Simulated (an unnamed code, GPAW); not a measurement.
# MoS2 (model structure): what the settings do to the optical spectrum

How far do the settings move the optical read-outs of MoS2 (model structure)? The cell was made here by substitution or stacking, whether or not such a phase is known. The cell is first relaxed with the unnamed code.

Main program and level: GPAW 26.7.0; DFT, LDA, plane-wave PAW (GPAW data sets), scalar-relativistic, RPA, optical limit.

This is a report of a sequence of runs, with most program output left out.

## 1. Set-up

The cell holds 3 atoms: 1 Mo and 2 S. Its edges and angles: a = 3.118 Å, b = 3.118 Å, c = 29.929 Å, α = 90.0°, β = 90.0°, γ = 120.0°. All W replaced by Mo in a single layer of WS2. Vacuum lies along c. The height across the vacuum is the one that the program set for its solve, not the one typed.

## 2. Relaxation

The structure was built or cut out here, so it is relaxed before any spectrum is computed.

This step: DFT, LDA, plane-wave PAW, default files, scalar-relativistic, relaxation (unnamed code).

input.yaml

```yaml
crystal:
  lattice:
    - [3.1184516073, 2.9e-09, 0.0]
    - [-1.5592258061, 2.7006583109, 0.0]
    - [0.0, 0.0, 19.125]
  atoms:
    - { symbol: Mo, position: [0.0, 0.0, 0.5] }
    - { symbol: S, position: [0.3333333333, 0.6666666667, 0.41988193] }
    - { symbol: S, position: [0.3333333333, 0.6666666667, 0.58011807] }
  periodic: [true, true, false]
kpoints:
  mp_grid: { grid: [8, 8, 1] }
scf:
  occupations: { method: fermi_dirac, width: 0.05 }
hamiltonian:
  xc: lda
output:
  forces: true
  stress: true
  write_density: true
  write_potential: true
  elf: true
  volumetric_format: npy
relax:
  f_tol: 0.02
  max_steps: 50
  cell: {}
```

Launch:

```bash
$ dft run input.yaml --threads 1 --pin off --max-ram 4096MiB --backend cpu --events-out ev --progress --plain --runs-dir out
```

Run time: 17 s. Hardware: 1 thread of Intel Xeon 6975P-C (Granite Rapids), shared host; peak memory 0.43 GiB.

With the open boundary the program solves in a cell lengthened to 29.9 Å along the normal; volumes below are of that cell.

The steps of the relaxation:

```csv
step,energy less that of the first step (eV),largest force component (eV/Å),volume (Å³)
1,0.0000,0.4345,252.06
2,-0.0069,0.1618,250.77
3,-0.0091,0.0031,252.24
4*,-0.0091,0.0032,252.24
```

Relaxation steps marked * repeat the geometry before them on a plane-wave basis chosen anew for their cell, so energy and pressure can jump there.

Forces are held to the 12 operations that the run works with; a distortion that breaks them can't arise in this run.

```csv
cell as run,before,after,change
a (Å),3.118,3.120,+0.0 %
b (Å),3.118,3.120,+0.0 %
```

The atoms that moved most (Å, along periodic axes as changes of fractional coordinates times the final cell, across vacuum about the mean position):

```csv
atom,dx,dy,dz,length
S2,0.000,0.000,-0.021,0.021
S3,0.000,0.000,0.021,0.021
```

Final coordinates:

```
Mo S
1.0
     3.11958    0.00000    0.00000
    -1.55979    2.70164    0.00000
     0.00000    0.00000   29.92903
Mo S
1 2
Direct
  0.00000 0.00000 0.31951
  0.33333 0.66667 0.26761
  0.33333 0.66667 0.37140
```

The relaxation ends with a largest force component of 0.0032 eV/Å.

## 3. Ground state

The self-consistent density comes first; it also tells whether there is a gap, which decides the occupations and the need for a Drude term.

This step: DFT, LDA, plane-wave PAW (GPAW data sets), scalar-relativistic, ground state (GPAW 26.7.0).

The cell differs from the one that the last finished run ended in (c 29.929 → 19.125 Å).

gs.py

```python
from ase import Atoms
from ase.dft.bandgap import bandgap
from gpaw import GPAW, PW, FermiDirac

atoms = Atoms(['Mo', 'S', 'S'],
              cell=[[3.119580698446, 0.000000002893, 0.000000000000],
                    [-1.559790351729, 2.701636132563, 0.000000000000],
                    [0.000000000000, 0.000000000000, 19.125000000000]],
              scaled_positions=[[1.000000000000, 0.000000000000, 0.500000000000],
                                [0.333333333333, 0.666666666667, 0.418790318500],
                                [0.333333333333, 0.666666666667, 0.581209681500]],
              pbc=[True, True, False])
atoms.calc = GPAW(mode=PW(400), xc='LDA', kpts={'size': (8, 8, 1), 'gamma': True},
                  occupations=FermiDirac(0.05), maxiter=150, txt='gs.txt')
print('energy (eV)', atoms.get_potential_energy())
print('Fermi level (eV)', atoms.calc.get_fermi_level())
print('valence electrons', atoms.calc.get_number_of_electrons())
print('gap (eV)', bandgap(atoms.calc, output=None)[0])
print('direct gap (eV)', bandgap(atoms.calc, direct=True, output=None)[0])
atoms.calc.write('gs.gpw')
```

Launch:

```bash
$ OMP_NUM_THREADS=1 python gs.py
```

This step gave:

* energy: -24.70 eV
* Fermi energy: -0.7731 eV
* gap on the k-mesh: 2.138 eV
* direct gap on the mesh: 2.164 eV
* electrons: 26

There is a gap, 2.14 eV on this mesh (points off the mesh can give less), so no carriers' term is needed.

## 4. Bands for the response

The response needs many more empty bands than the density does.

This step: DFT, LDA, plane-wave PAW (GPAW data sets), scalar-relativistic, bands at fixed density (GPAW 26.7.0).

nscf.py

```python
from ase.dft.bandgap import bandgap
from gpaw import GPAW, FermiDirac

calc = GPAW('gs.gpw').fixed_density(kpts={'size': (24, 24, 1), 'gamma': True}, nbands=51, convergence={'bands': 45},
                                    occupations=FermiDirac(0.001), txt='nscf.txt')
print('gap (eV)', bandgap(calc, output=None)[0])
print('direct gap (eV)', bandgap(calc, direct=True, output=None)[0])
print('top band over the Fermi level (eV)', min(calc.get_eigenvalues(kpt=k)[44] for k in range(len(calc.get_ibz_k_points()))) - calc.get_fermi_level())
calc.write('full.gpw', mode='all')
```

Launch:

```bash
$ OMP_NUM_THREADS=1 python nscf.py
```

Numbers from this step:

| Quantity | Value |
| --- | --- |
| gap on the k-mesh | 1.848 eV |
| direct gap on the mesh | 1.848 eV |

## 5. Dielectric function, RPA

Transitions between filled and empty bands, summed over the zone, give the optical response, so mesh, band count and broadening shape it.

The induced potential is part of this response.

This step: DFT, LDA, plane-wave PAW (GPAW data sets), scalar-relativistic, RPA, optical limit (GPAW 26.7.0).

df.py

```python
from gpaw.response.df import DielectricFunction

df = DielectricFunction('full.gpw', frequencies={'type': 'nonlinear', 'domega0': 0.03, 'omega2': 8},
                        ecut=50,
                        eta=0.15,
                        nbands=45,
                        truncation='2D',
                        txt='df.txt')
for direction in ['x', 'z']:
    df.get_polarizability(xc='RPA', direction=direction, filename=f'df_{direction}.csv')
```

Launch:

```bash
$ OMP_NUM_THREADS=1 python df.py
```

This step gave:

| Property | Result |
| --- | --- |
| static polarisability along x | 6.008 Å |
| strongest absorbance peak | 2.992 eV |
| peak absorbance | 17.64 % |

The absorbance of the free sheet, E ∥ x has structure finer than the step of the table below, so its rows give means over 0.5 eV, whole bins alone (the curve runs from 0 to 17.6 eV). Peaks (eV: height): 2.98: 17.6, 4.38: 16.4, 6.49: 13.4, 10.88: 13.8.

Values under the direct gap are tails of Lorentzian lines. Table of absorbance of the free sheet, E ∥ x by photon energy; means over each step:

photon energy (eV), absorbance of the free sheet, E ∥ x (%) and a bar:
```
      0.5        0.0 
      1.0        0.1 
      1.5        0.5 #
      2.0        2.6 #####
      2.5        7.0 ############
      3.0       16.8 ##############################
      3.5       16.8 ##############################
      4.0       14.9 ###########################
      4.5       15.4 ############################
      5.0       13.8 #########################
      5.5       11.8 #####################
      6.0       12.3 ######################
      6.5       12.7 #######################
      7.0       10.5 ###################
      7.5        7.8 ##############
      8.0        7.5 #############
      8.5        6.3 ###########
      9.0        7.7 ##############
      9.5        8.1 ##############
     10.0        8.8 ################
     10.5       12.0 #####################
     11.0       13.5 ########################
     11.5       11.1 ####################
     12.0        9.7 #################
     12.5        9.2 ################
     13.0        7.8 ##############
     13.5        8.0 ##############
     14.0        7.8 ##############
     14.5        6.8 ############
     15.0        6.3 ###########
     15.5        6.0 ###########
     16.0        5.4 ##########
     16.5        4.7 ########
     17.0        3.9 #######
```

## 6. Fewer bands

Transitions reach only as high as the empty bands summed, and the bands left out also lower the static response.

Edit df.py of step 5 so:

```diff
@@ -5,6 +5,6 @@
                         eta=0.15,
-                        nbands=45,
+                        nbands=23,
                         truncation='2D',
                         txt='df.txt')
-for direction in ['x', 'z']:
+for direction in ['x']:
     df.get_polarizability(xc='RPA', direction=direction, filename=f'df_{direction}.csv')
```

Launch:

```bash
$ OMP_NUM_THREADS=1 python df.py
```

Read-outs, printed or worked out from the files:

- static polarisability along x: 5.840 Å
- strongest absorbance peak: 3.000 eV
- peak absorbance: 17.58 %

The runs together. The absorbance of the free sheet by photon energy; read off at these points:

```csv
photon energy (eV),base run (%),fewer bands (%)
0.00,0,0
0.50,0.0244,0.0242
1.00,0.120,0.119
1.50,0.449,0.444
2.00,2.81,2.76
2.50,5.99,5.89
3.00,17.6,17.6
3.50,16.9,17.0
4.00,15.2,15.3
4.38,16.4,16.4
4.50,15.7,15.8
5.00,13.4,13.5
5.50,11.6,11.7
6.00,12.4,-
6.50,13.3,-
7.00,10.5,-
7.50,7.33,-
8.00,7.38,-
8.50,5.81,-
9.00,7.85,-
9.50,8.22,-
10.00,8.49,-
10.50,12.0,-
10.88,13.8,-
11.00,13.7,-
11.50,11.1,-
12.00,9.70,-
12.50,9.22,-
13.00,7.79,-
13.50,8.20,-
14.00,7.85,-
14.50,6.68,-
15.00,6.29,-
15.50,5.99,-
16.00,5.32,-
16.50,4.65,-
17.00,3.90,-
17.50,4.42,-
```

The static polarisability goes from 6.01 to 5.84 Å and the strongest peak goes from 2.99 to 3.00 eV.

## 7. Local-field cutoff, 130 eV

The size of the dielectric matrix is changed.

df.py

```python
from gpaw.response.df import DielectricFunction

df = DielectricFunction('full.gpw', frequencies={'type': 'nonlinear', 'domega0': 0.03, 'omega2': 8},
                        ecut=130,
                        eta=0.15,
                        nbands=45,
                        truncation='2D',
                        txt='df.txt')
for direction in ['z']:
    df.get_polarizability(xc='RPA', direction=direction, filename=f'df_{direction}.csv')
```

Launch:

```bash
$ OMP_NUM_THREADS=1 python df.py
```

The runs together. Im polarisability per area against photon energy; read off at these points:

```csv
photon energy (eV),base run (Å),"local-field cutoff, 130 eV (Å)"
0.00,0,0
0.50,2.1e-4,2.1e-4
1.00,4.4e-4,4.3e-4
1.50,7.0e-4,7.0e-4
2.00,0.00107,0.00105
2.50,0.00180,0.00177
3.00,0.00621,0.00603
3.50,0.0110,0.0108
4.00,0.0118,0.0117
4.50,0.0194,0.0181
5.00,0.0212,0.0205
5.50,0.0195,0.0197
6.00,0.0321,0.0326
6.50,0.0349,0.0351
7.00,0.0584,0.0581
7.50,0.0530,0.0518
8.00,0.0632,0.0620
8.50,0.0750,0.0733
9.00,0.0930,0.0901
9.09,0.0959,0.0933
9.50,0.0814,0.0808
10.00,0.0785,0.0770
10.50,0.0875,0.0864
11.00,0.0724,0.0724
11.50,0.0959,0.0951
12.00,0.102,0.103
12.50,0.108,0.110
13.00,0.123,0.125
13.50,0.120,0.121
14.00,0.123,0.124
14.50,0.133,0.135
15.00,0.157,0.158
15.50,0.172,0.173
16.00,0.201,0.203
16.50,0.198,0.200
17.00,0.228,0.231
17.50,0.237,0.239
```

The Im polarisability per area (base run) has a distinct peak at 9.09 eV. 

## 8. Tetrahedron sum

Tetrahedron integration interpolates energies linearly between mesh points.

df.py

```python
from gpaw.response.df import DielectricFunction

df = DielectricFunction('full.gpw', frequencies={'type': 'nonlinear', 'domega0': 0.03, 'omega2': 8},
                        ecut=50,
                        eta=0.15,
                        nbands=45,
                        truncation='2D',
                        integrationmode='tetrahedron integration',
                        txt='df.txt')
for direction in ['x']:
    df.get_polarizability(xc='RPA', direction=direction, filename=f'df_{direction}.csv')
```

Launch:

```bash
$ OMP_NUM_THREADS=1 python df.py
```

Numbers from this step:

- static polarisability along x: 5.504 Å
- strongest absorbance peak: 2.955 eV
- peak absorbance: 20.47 %

The tetrahedron sum gives smoother curves; where it departs from the point sum, at least one of the two isn't converged on this mesh.

The absorbance of the free sheet has structure finer than the step of the table below, so its rows give means over 0.5 eV, whole bins alone (the curve runs from 0 to 17.6 eV). Peaks (eV: height): base run 2.98: 17.6, 4.38: 16.4, 6.49: 13.4, 10.88: 13.8; tetrahedron sum 2.94: 20.4, 5.17: 15.7, 6.71: 15.1, 11.40: 11.8.

The runs together. Absorbance of the free sheet against photon energy; means over each step:

```csv
photon energy (eV),base run (%),tetrahedron sum (%)
0.5,0.0271,0.0304
1.0,0.128,0.151
1.5,0.520,0.683
2.0,2.63,4.49
2.5,6.95,9.64
3.0,16.8,15.9
3.5,16.8,7.26
4.0,14.9,5.88
4.5,15.4,9.86
5.0,13.8,14.4
5.5,11.8,12.6
6.0,12.3,11.5
6.5,12.7,14.1
7.0,10.5,13.7
7.5,7.82,9.61
8.0,7.55,9.59
8.5,6.27,6.31
9.0,7.71,6.45
9.5,8.10,6.42
10.0,8.78,6.87
10.5,12.0,8.74
11.0,13.5,11.1
11.5,11.1,11.3
12.0,9.75,8.82
12.5,9.21,7.92
13.0,7.79,6.35
13.5,8.00,6.48
14.0,7.76,6.21
14.5,6.76,6.37
15.0,6.34,6.81
15.5,6.03,6.83
16.0,5.44,6.05
16.5,4.69,5.78
17.0,3.93,5.60
```

The static polarisability goes from 6.01 to 5.50 Å and the strongest peak goes from 2.99 to 2.95 eV.

## 9. Broadening, 0.02 eV

Only the lines' width or shape changes, not the transitions.

Edit df.py of step 8 so:

```diff
@@ -4,6 +4,5 @@
                         ecut=50,
-                        eta=0.15,
+                        eta=0.02,
                         nbands=45,
                         truncation='2D',
-                        integrationmode='tetrahedron integration',
                         txt='df.txt')
```

Launch:

```bash
$ OMP_NUM_THREADS=1 python df.py
```

This step gave:

- static polarisability along x: 6.018 Å

The sum runs over mesh points 0.10 Å⁻¹ apart with no interpolation, so peaks are partly noise of the mesh and static values carry its error.

The absorbance of the free sheet has structure finer than the step of the table below, so its rows give means over 0.5 eV, whole bins alone (the curve runs from 0 to 17.6 eV). Peaks (eV: height): base run 2.98: 17.6, 4.38: 16.4, 6.49: 13.4, 10.88: 13.8; broadening, 0.02 eV 2.90: 23.5, 3.22: 21.8, 3.51: 20.0, 3.64: 21.9, 3.94: 21.1, 4.38: 21.8, 4.79: 19.5.

The runs together. Absorbance of the free sheet against photon energy; means over each step:

```csv
photon energy (eV),base run (%),"broadening, 0.02 eV (%)"
0.5,0.0271,0.00364
1.0,0.128,0.0173
1.5,0.520,0.0802
2.0,2.63,2.36
2.5,6.95,5.58
3.0,16.8,19.9
3.5,16.8,17.6
4.0,14.9,13.7
4.5,15.4,16.5
5.0,13.8,14.3
5.5,11.8,10.9
6.0,12.3,12.6
6.5,12.7,13.2
7.0,10.5,10.9
7.5,7.82,6.77
8.0,7.55,7.50
8.5,6.27,5.15
9.0,7.71,7.95
9.5,8.10,7.59
10.0,8.78,8.31
10.5,12.0,12.7
11.0,13.5,14.6
11.5,11.1,11.0
12.0,9.75,9.54
12.5,9.21,9.30
13.0,7.79,7.26
13.5,8.00,8.17
14.0,7.76,7.93
14.5,6.76,6.47
15.0,6.34,6.23
15.5,6.03,6.02
16.0,5.44,5.31
16.5,4.69,4.57
17.0,3.93,3.52
```

The static polarisability hardly moves (6.008 to 6.018 Å).

## 10. Runs side by side

Missteps, static runs and runs along another axis are left out of this table.

Results by setting:

```csv
no.,run,static polarisability along x (Å)
1,"dielectric function, RPA",6.008
2,fewer bands,5.840
3,tetrahedron sum,5.504
4,"broadening, 0.02 eV (k not converged)",6.018
```

## 11. Results

```json
{
 "static polarisability along x": "6.01 Å",
 "strongest absorbance peak": "2.99 eV",
 "peak absorbance": "17.6 %"
}
```

The static polarisability moves most in “tetrahedron sum” (-8 %) and “fewer bands” (-3 %). It changes by under 1 % in “broadening, 0.02 eV”. In the base run the highest peak of the absorbance is 17.6 % of normally incident light, at 2.99 eV (E ∥ x, up to 18 eV). Across the runs of step 10 the static polarisability along x runs from 5.50 Å (tetrahedron sum) to 6.02 Å (broadening, 0.02 eV (k not converged)). Excitons and phonon-assisted transitions are missing; LDA gaps are as a rule too small, which pulls the onset down and the polarisability up. The sum runs over mesh points, so small or evenly spaced maxima can still be ripples of the mesh. The curves end at 18 eV, about where the summed bands run out. GPAW gives the polarisability directly, with the Coulomb interaction cut off across the sheet. In this version of GPAW the matrix elements of the optical limit are incomplete, which can lower ε − 1 by up to a tenth where first-row anions or d states rule, and shift it by more in d metals.

[Machine, clock and banner lines and Python warnings are left out of the logs.]

[Logs are printed without paths, hosts, clocks, repeated set-up lines and the standing remarks that a program may print on its own settings, such as how far it seeks lower states.]

[Hosts, paths, dates, database ids (printed as entryN), source tags and the programs' standing remarks are cut or masked in the printed files.]
